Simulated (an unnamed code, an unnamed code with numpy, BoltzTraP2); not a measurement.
# Band extrema and thermoelectric coefficients of SnS, part 2 of 3

Wanted: the gap, valleys, effective masses and constant-relaxation-time transport of SnS.

unnamed code; DFT PBEsol, scalar-relativistic, plane waves, PAW.

So far. Step 4 (Band mesh and path): On this path the gap is indirect, 0.68 eV, with the valence top between Γ and Z and the conduction bottom between Y and Γ. The least direct gap is 0.80 eV. Step 7 (Effective masses): The refined gap is 0.666 eV, 242 meV under the value on the ground-state mesh, which misses an extremum.

### Step 8. Transport from the interpolated bands (continued)

Rigid bands, constant relaxation time; rows that the mesh does not resolve are left out. Transport, by row, the first 40 of 46 rows:

```
T (K)  doping (cm^-3, + holes)  mu - E_VBM (eV)  S x (uV/K)  S y (uV/K)  S z (uV/K)  sigma/tau x (1/(Ω m s))  sigma/tau y (1/(Ω m s))  sigma/tau z (1/(Ω m s))  kappa_e/tau x (W/(m K s))  kappa_e/tau y (W/(m K s))  kappa_e/tau z (W/(m K s))  S² sigma/tau x (W/(m K² s))  S² sigma/tau y (W/(m K² s))  S² sigma/tau z (W/(m K² s))  R_H, B along z (cm³/C)  Lorenz number (1e-8 V²/K²)  conductivity mass (m_e)  minority/majority carriers  mean S with tau ~ 1/DOS (uV/K)
  300                 -1.00e21            1.084       -44.5       -35.7       -40.9                  1.40e20                  6.44e19                  6.20e19                    1.00e15                    4.68e14                    4.38e14                      2.77e11                      8.22e10                      1.04e11                -0.00497                        2.39                    0.318                    5.70e-21                           -10.5
  300                 -3.00e20           0.9509         -94       -45.4       -63.9                  4.12e19                  3.06e19                  2.36e19                    2.92e14                    2.28e14                    1.78e14                      3.64e11                      6.31e10                      9.64e10                 -0.0134                        2.44                    0.266                    3.20e-18                            -5.2
  300                 -1.00e20            0.856      -152.8       -55.1       -68.6                  8.47e18                  1.64e19                  1.01e19                    7.68e13                    1.17e14                    7.96e13                      1.98e11                      4.98e10                      4.77e10                 -0.0436                        2.61                    0.242                    3.80e-16                             0.6
  300                 -3.00e18           0.6673      -286.1      -260.4      -262.4                  1.51e17                  7.67e17                  4.28e17                    1.31e12                    4.21e12                    2.44e12                      1.24e10                      5.20e10                      2.94e10                   -2.04                        1.97                    0.188                    1.90e-11                          -206.9
  300                 -1.00e18           0.6356      -374.8      -351.2      -353.4                  5.06e16                  2.59e17                  1.44e17                    4.24e11                    1.40e12                    8.05e11                       7.10e9                      3.20e10                      1.80e10                   -6.15                        1.93                    0.186                    1.90e-10                            -297
  300                 -1.00e17           0.5745      -570.5      -547.9      -550.1                  5.07e15                  2.61e16                  1.45e16                    4.19e10                    1.39e11                    8.02e10                       1.65e9                       7.83e9                       4.38e9                   -61.5                        1.91                    0.185                     2.00e-8                          -493.3
  300                  1.00e17           0.1168       744.2       726.9       715.7                  1.14e15                  1.23e16                  4.26e15                     8.19e9                    6.55e10                    2.65e10                       6.31e8                       6.49e9                       2.18e9                    61.8                        1.89                    0.478                     2.10e-8                           644.6
  300                  1.00e18           0.0571       546.3       528.8       517.8                  1.14e16                  1.23e17                  4.25e16                    8.18e10                    6.54e11                    2.65e11                       3.40e9                      3.43e10                      1.14e10                    6.17                        1.89                    0.479                    2.00e-10                             447
  300                  3.00e18           0.0282       452.7       434.9       424.3                  3.41e16                  3.67e17                  1.27e17                    2.45e11                    1.95e12                    7.92e11                       6.99e9                      6.94e10                      2.28e10                    2.06                        1.89                     0.48                    2.20e-11                             354
  300                  1.00e19          -0.0043       352.4       333.7       324.6                  1.13e17                  1.21e18                  4.14e17                    8.11e11                    6.44e12                    2.61e12                      1.40e10                      1.35e11                      4.36e10                   0.615                        1.89                    0.486                    1.90e-12                           256.3
  300                  3.00e19          -0.0367       266.2       244.9       239.9                  3.35e17                  3.57e18                  1.19e18                    2.41e12                    1.88e13                    7.62e12                      2.37e10                      2.14e11                      6.83e10                   0.204                        1.89                    0.498                    1.80e-13                           177.6
  300                  1.00e20          -0.0803       183.1       153.8       161.2                  1.11e18                  1.13e19                  3.61e18                    8.06e12                    6.00e13                    2.39e13                      3.71e10                      2.67e11                      9.38e10                  0.0597                        1.91                    0.528                    1.00e-14                           116.8
  300                  3.00e20          -0.1433         121        78.3       100.7                  3.77e18                  3.07e19                  1.08e19                    2.67e13                    1.82e14                    7.09e13                      5.53e10                      1.88e11                      1.09e11                  0.0186                        2.06                     0.56                    2.90e-16                            71.8
  300                  1.00e21          -0.2933        45.6        27.4          39                  1.92e19                  7.88e19                  4.03e19                    1.30e14                    5.50e14                    2.77e14                      3.99e10                      5.92e10                      6.14e10                 0.00434                        2.31                    0.611                    2.70e-19                            12.5
  600                 -1.00e21            1.069       -85.9       -67.9       -76.1                  1.34e20                  6.25e19                  5.91e19                    1.67e15                    8.72e14                    7.72e14                      9.85e11                      2.88e11                      3.42e11                -0.00486                        2.17                    0.331                    6.10e-11                           -19.7
  600                 -3.00e20           0.9244      -161.8       -91.6        -117                  3.97e19                  2.84e19                  2.24e19                    5.04e14                    4.18e14                    3.31e14                      1.04e12                      2.39e11                      3.07e11                 -0.0139                        2.31                     0.28                     3.30e-9                           -17.6
  600                 -1.00e20           0.8202      -242.4      -121.4      -148.1                  1.05e19                  1.38e19                  9.16e18                    1.65e14                    1.91e14                    1.46e14                      6.16e11                      2.03e11                      2.01e11                   -0.04                         2.5                    0.253                     7.50e-8                           -43.4
  600                 -3.00e19           0.7251      -324.1      -185.5        -206                  2.47e18                  5.27e18                  3.22e18                    5.09e13                    6.53e13                    4.86e13                      2.60e11                      1.81e11                      1.36e11                  -0.145                        2.51                    0.231                     1.60e-6                          -115.1
  600                 -1.00e19           0.6545      -403.3      -265.9      -283.4                  7.52e17                  1.92e18                  1.14e18                    1.72e13                    2.24e13                    1.64e13                      1.22e11                      1.36e11                      9.16e10                  -0.457                        2.45                    0.222                     1.90e-5                          -197.4
  600                 -3.00e18           0.5867      -499.6      -364.1      -380.4                  2.18e17                  5.94e17                  3.51e17                    5.21e12                    6.89e12                    4.98e12                      5.44e10                      7.88e10                      5.08e10                   -1.55                        2.45                    0.218                     2.30e-4                          -296.1
  600                 -1.00e18           0.5284      -591.2      -455.4        -472                  7.22e16                  2.01e17                  1.18e17                    1.79e12                    2.61e12                    1.78e12                      2.52e10                      4.16e10                      2.63e10                   -4.67                        2.64                    0.217                      0.0021                          -388.9
  600                 -1.00e17           0.4172      -726.4      -521.2      -579.3                  8.71e15                  2.57e16                  1.47e16                    6.49e11                    3.00e12                    1.26e12                       4.60e9                       6.97e9                       4.92e9                   -35.2                        16.7                        -                        0.15                          -557.9
  600                  1.00e17           0.3205        27.4       431.4       284.3                  2.85e15                  1.61e16                  6.65e15                    1.40e12                    4.49e12                    2.41e12                      2140000                       3.00e9                       5.37e8                   -7.71                          54                        -                        0.15                          -296.4
  600                  1.00e18           0.2099       641.4       604.6       619.2                  1.32e16                  1.06e17                  3.83e16                    4.65e11                    1.60e12                    8.41e11                       5.43e9                      3.87e10                      1.47e10                    5.25                        3.08                    0.539                      0.0021                           520.3
  600                  3.00e18           0.1529       565.5         516       534.6                  3.92e16                  3.15e17                  1.14e17                    6.11e11                    3.04e12                    1.43e12                      1.25e10                      8.40e10                      3.25e10                    1.81                        1.81                    0.542                     2.40e-4                           468.8
  600                  1.00e19           0.0897       464.5       413.3       432.8                  1.31e17                  1.05e18                  3.78e17                    1.74e12                    9.44e12                    4.36e12                      2.82e10                      1.79e11                      7.09e10                   0.544                        1.66                    0.543                     2.10e-5                           371.7
  600                  3.00e19           0.0301       371.5       319.7       340.4                  3.95e17                  3.12e18                  1.13e18                    5.14e12                    2.81e13                    1.29e13                      5.45e10                      3.18e11                      1.31e11                    0.18                        1.66                    0.547                     2.20e-6                           281.7
  600                  1.00e20          -0.0418       272.1       219.3       242.9                  1.36e18                  1.01e19                  3.73e18                    1.74e13                    9.42e13                    4.26e13                      1.00e11                      4.85e11                      2.20e11                   0.053                        1.69                    0.557                     1.70e-7                           189.9
  600                  3.00e20          -0.1263       184.3       132.5         159                  4.49e18                  2.82e19                  1.13e19                    5.59e13                    2.89e14                    1.30e14                      1.52e11                      4.94e11                      2.86e11                  0.0168                         1.8                    0.577                     1.10e-8                           113.1
  600                  1.00e21          -0.2806          93        58.7        76.2                  1.83e19                  7.43e19                  3.80e19                    2.46e14                    9.48e14                    4.73e14                      1.58e11                      2.56e11                      2.21e11                 0.00421                        2.13                    0.647                    1.60e-10                            27.1
  900                 -1.00e21            1.046      -120.2       -95.8        -106                  1.24e20                  5.94e19                  5.54e19                    2.13e15                    1.17e15                    1.03e15                      1.80e12                      5.45e11                      6.22e11                -0.00483                        2.01                    0.353                     2.00e-7                           -28.8
  900                 -3.00e20           0.8846      -206.7      -136.5      -162.2                  3.79e19                  2.55e19                  2.06e19                    6.58e14                    5.28e14                    4.22e14                      1.62e12                      4.75e11                      5.42e11                 -0.0143                        2.13                    0.302                     5.20e-6                           -45.4
  900                 -1.00e20           0.7661      -295.1      -186.4        -217                  1.14e19                  1.11e19                  7.98e18                    2.22e14                    2.25e14                    1.77e14                      9.97e11                      3.85e11                      3.76e11                 -0.0404                        2.27                    0.277                     7.20e-5                           -94.2
  900                 -3.00e19           0.6545      -393.9      -264.2      -294.6                  3.15e18                  3.90e18                  2.64e18                    6.92e13                    7.91e13                    6.12e13                      4.89e11                      2.73e11                      2.29e11                  -0.133                         2.4                    0.262                       0.001                          -176.8
  900                 -1.00e19           0.5633      -483.7      -342.4      -374.6                  1.02e18                  1.40e18                  9.23e17                    2.59e13                    3.81e13                    2.60e13                      2.39e11                      1.64e11                      1.30e11                  -0.394                        2.99                    0.255                      0.0098                          -262.7
  900                 -3.00e18           0.4743      -561.6      -373.8      -426.7                  3.35e17                  4.93e17                  3.17e17                    1.57e13                    4.39e13                    2.28e13                      1.06e11                      6.89e10                      5.77e10                   -1.12                        7.99                        -                       0.094                          -347.5
  900                 -1.00e18            0.419      -565.3      -261.5        -364                  1.72e17                  2.89e17                  1.75e17                    1.95e13                    6.52e13                    3.25e13                      5.50e10                      1.98e10                      2.32e10                   -1.78                        20.5                        -                        0.39                          -378.6
  900                 -1.00e17           0.3859      -511.9       -95.3      -235.6                  1.21e17                  2.40e17                  1.35e17                    2.49e13                    7.65e13                    4.00e13                      3.16e10                       2.18e9                       7.50e9                   -1.87                        31.7                        -                        0.91                          -367.5
  900                  1.00e17           0.3783      -489.5       -47.7        -194                  1.12e17                  2.36e17                  1.30e17                    2.64e13                    7.79e13                    4.15e13                      2.69e10                       5.37e8                       4.88e9                   -1.81                        33.9                        -                        0.91                          -359.1
  900                  1.00e18           0.3454      -336.1       165.1        21.2                  8.73e16                  2.40e17                  1.19e17                    3.26e13                    7.64e13                    4.45e13                       9.86e9                       6.54e9                     53700000                    -1.2                        38.2                        -                        0.39                          -285.9
```

Mean of the diagonal. The Seebeck coefficient by p-type doping:

```
p-type doping (cm^-3)  300 K (μV/K)  600 K (μV/K)  900 K (μV/K)
               1.0e17           729           248          -244
               1.0e18           531           622         -49.9
               3.0e18           437           539           270
               1.0e19           337           437           440
               3.0e19           250           344           388
               1.0e20           166           245           291
               3.0e20           100           159           201
               1.0e21          37.3            76           114
```

The density of states has structure finer than the step of the table below, so its rows give means over 0.1 eV, whole bins alone (the curve runs from -1.5 to 2.16 eV). Peaks (eV: height): -1.10: 6.63, -0.60: 8.83, 1.90: 5.90.

Table of density of states by energy, zero at the valence-band maximum; means over each step:

```
energy (eV)  density of states (states/eV/cell)
       -1.4                                4.91
       -1.3                                4.95
       -1.2                                5.12
       -1.1                                6.03
       -1.0                                5.04
       -0.9                                5.20
       -0.8                                5.55
       -0.7                                6.71
       -0.6                                6.90
       -0.5                                3.35
       -0.4                                1.63
       -0.3                                1.10
       -0.2                               0.858
       -0.1                               0.584
        0.0                              0.0235
        0.1                                   0
        0.2                                   0
        0.3                                   0
        0.4                                   0
        0.5                                   0
        0.6                                   0
        0.7                              0.0364
        0.8                               0.119
        0.9                               0.366
        1.0                               0.928
        1.1                                1.48
        1.2                                2.16
        1.3                                2.63
        1.4                                3.27
        1.5                                3.22
        1.6                                3.95
        1.7                                4.46
        1.8                                5.07
        1.9                                5.50
        2.0                                4.42
        2.1                                4.49
```

The hot, lightly doped rows show conduction by both carriers. Its onset is set by the gap, which a semilocal level does not get right.

Settings: bands on 6×12×12 points, 1264 star functions (5 a point), sums on 28×81×72; no shift of the gap.

The thermal density-of-states mass of electrons, 0.27 mₑ, differs from 0.37 mₑ from the curvature and the valley count: the parabola holds only over less than kT, as along a flat, narrow band, or the sum near the edge is coarse.

(Part 2 of 3 ends here.)

Source: calculation with the unnamed code with numpy.

Wall times in the study that this comes from, which may hold more runs than are used here (unnamed code, PBEsol), all on 4 threads of Arm Neoverse N1, shared host:

| run | runs | wall time |
| --- | --- | --- |
| SCF | 1 | 6.2 s |
| relaxation of atoms | 1 | 1.7 min |
| SCF, dense-mesh levels and bands, from a saved state | 1 | 69 s |
| SCF and states at listed k-points, from a saved state | 3 | 31 to 75 s each |

[Launcher and loader lines and one remark on files are left out of these logs.]

[Logs are printed without paths, hosts, clocks, repeated set-up lines and the standing remarks that a program may print on its own settings, such as how far it seeks lower states.]

[Hosts, paths, dates, database ids (printed as entryN), source tags and the programs' standing remarks are cut or masked in the printed files.]
